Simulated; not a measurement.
# Sb2S3 (Stibnite): the HSE06 gap against the k mesh of the hybrid

Wanted: the cheapest k mesh of the hybrid that holds the HSE06 gap of Sb2S3 (Stibnite).

Method: DFT, HSE06, plane waves, PAW.

Report form: the programs' logs are mostly left out.

## 1. Starting point

The structure is orthorhombic, space group Pnma (No. 62). The conventional cell has a = 11.311 Å, b = 3.839 Å, c = 11.223 Å, α = 90.00°, β = 90.00°, γ = 90.00°. Sb has 6 S at 2.52 to 3.16 Å nearest. Nearest to Sb lie 5 S at 2.46 to 2.85 Å. Nearest to S lie 3 Sb at 2.52 to 2.68 Å. Nearest to S lie 5 Sb at 2.46 to 3.11 Å. Nearest to S lie 3 Sb at 2.54 to 3.16 Å. Farther neighbours and most contacts between anions are not listed.

The cell and positions come from the Crystallography Open Database and are kept as given unless a step says otherwise. Spin-orbit coupling is left out unless a step names it. The default PAW set here is soft_2. Its files were made with PBE.

## 2. k mesh of the hybrid: 1×2×1

File input.yaml:

```yaml
crystal:
  lattice:
    - [11.311, 0.0, 0.0]
    - [0.0, 3.8389, 0.0]
    - [0.0, 0.0, 11.223]
  atoms:
    - { symbol: Sb, position: [0.47061, 0.25, 0.32595] }
    - { symbol: Sb, position: [0.02939, 0.75, 0.82595] }
    - { symbol: Sb, position: [0.97061, 0.25, 0.17405] }
    - { symbol: Sb, position: [0.52939, 0.75, 0.67405] }
    - { symbol: Sb, position: [0.35059, 0.75, 0.03602] }
    - { symbol: Sb, position: [0.14941, 0.25, 0.53602] }
    - { symbol: Sb, position: [0.85059, 0.75, 0.46398] }
    - { symbol: Sb, position: [0.64941, 0.25, 0.96398] }
    - { symbol: S, position: [0.29214, 0.25, 0.19181] }
    - { symbol: S, position: [0.20786, 0.75, 0.69181] }
    - { symbol: S, position: [0.79214, 0.25, 0.30819] }
    - { symbol: S, position: [0.70786, 0.75, 0.80819] }
    - { symbol: S, position: [0.5498, 0.75, 0.123] }
    - { symbol: S, position: [0.9502, 0.25, 0.623] }
    - { symbol: S, position: [0.0498, 0.75, 0.377] }
    - { symbol: S, position: [0.4502, 0.25, 0.877] }
    - { symbol: S, position: [0.3751, 0.75, 0.4389] }
    - { symbol: S, position: [0.1249, 0.25, 0.9389] }
    - { symbol: S, position: [0.8751, 0.75, 0.0611] }
    - { symbol: S, position: [0.6249, 0.25, 0.5611] }
kpoints:
  mp_grid: { grid: [1, 2, 1] }
  band_path:
    path:
      - [0.0, 0.0, 0.0]
      - [0.5, 0.0, 0.0]
      - [0.5, 0.5, 0.0]
      - [0.0, 0.5, 0.0]
      - [0.0, 0.0, 0.5]
      - [0.5, 0.0, 0.5]
      - [0.5, 0.5, 0.5]
      - [0.0, 0.5, 0.5]
      - [0.0, 0.0, 0.45]
    npoints: 1
hamiltonian:
  xc: hse06
scf:
  occupations: { method: fixed }
  n_extra_bands: 10
output:
  eigenvalues: true
  write_density: true
  write_potential: true
  elf: true
  volumetric_format: npy
```

Run with:

```
dft run input.yaml --threads 3 --pin off --max-ram 92160MiB --backend cuda --events-out ev --progress --plain --runs-dir out --devices 1 --max-vram 13GiB
```

Elapsed: 39 s, on 1 × NVIDIA H100 80GB HBM3 (shared by 6 runs) with 3 threads of AMD EPYC 7R13 (Zen 3), shared host; peak memory 1.5 GiB; 56 s of CPU time.

This step gave:

```
gap                     : 1.855 eV
valence top at          : Γ
conduction bottom at    : Z
least direct gap        : 1.951 eV
exact-exchange fraction : 0.25
```

The gap is indirect, with the least direct gap 0.10 eV higher.

## 3. k mesh of the hybrid: 2×4×2

input.yaml: that of step 2 with these lines changed.

```diff
@@ -27,3 +27,3 @@
 kpoints:
-  mp_grid: { grid: [1, 2, 1] }
+  mp_grid: { grid: [2, 4, 2] }
   band_path:
```

Run time: 1.9 min. Hardware: 1 × NVIDIA H100 80GB HBM3 (shared by 6 runs) with 3 threads; peak memory 2.2 GiB.

Numbers from this step:

```yaml
gap: 1.816 eV
valence_top_at: Γ
conduction_bottom_at: Z
least_direct_gap: 1.899 eV
```

The gap is 1.816 eV, −0.039 eV from the run before at this level.

## 4. k mesh of the hybrid: 2×6×2

input.yaml: that of step 3 with these lines changed.

```diff
@@ -27,3 +27,3 @@
 kpoints:
-  mp_grid: { grid: [2, 4, 2] }
+  mp_grid: { grid: [2, 6, 2] }
   band_path:
```

Wall time 2.6 min (1 × NVIDIA H100 80GB HBM3 (shared by 6 runs) with 3 threads); peak memory 2.5 GiB.

This step gave:

```
gap                  : 1.815 eV
valence top at       : Γ
conduction bottom at : Z
least direct gap     : 1.899 eV
```

The gap is 1.815 eV, −0.001 eV from the run before at this level.

## 5. The series

Differences are against the last row; a negative gap means that bands overlap, and a run with a band path holds that path's time. Times are wall times on 1 × NVIDIA H100 80GB HBM3 (shared by 6 runs) with 3 threads of AMD EPYC 7R13 (Zen 3), shared host, good to a factor of about two.

| k mesh of the hybrid | gap (eV) | direct gap (eV) | gap error (eV) | energy error (meV/atom) | irreducible k | time |
| --- | --- | --- | --- | --- | --- | --- |
| 1×2×1 | 1.855 | 1.951 | +0.039 | +82.5 | 2 | 39 s |
| 2×4×2 | 1.816 | 1.899 | +0.001 | −1.8 | 12 | 1.9 min |
| 2×6×2 | 1.815 | 1.899 | +0.000 | +0.0 | 16 | 2.6 min |

## 6. Summary of results

```
1×2×1 : 1.855 eV
2×4×2 : 1.816 eV
2×6×2 : 1.815 eV
```

The gap holds to 0.02 eV from 2×4×2 on. At 1×2×1 the gap is off by +0.039 eV and the energy by +82 meV/atom. The gap is read over the mesh and added points near the edges, so meshes differ mainly through the density and, for a hybrid, the exchange operator.

[Paths, hosts, dates, memory and timing lines, banners, echoed tables and standing remarks are left out of the program output.]

[Logs are printed without paths, hosts, clocks, repeated set-up lines and the standing remarks that a program may print on its own settings, such as how far it seeks lower states.]

[Runs of the session that timed out or met a known fault of the program may be left out.]

[Cells called generated may have been cut or substituted from an entry of the Crystallography Open Database or the Materials Project.]

[Hosts, paths, dates, database ids (printed as entryN), source tags and the programs' standing remarks are cut or masked in the printed files.]
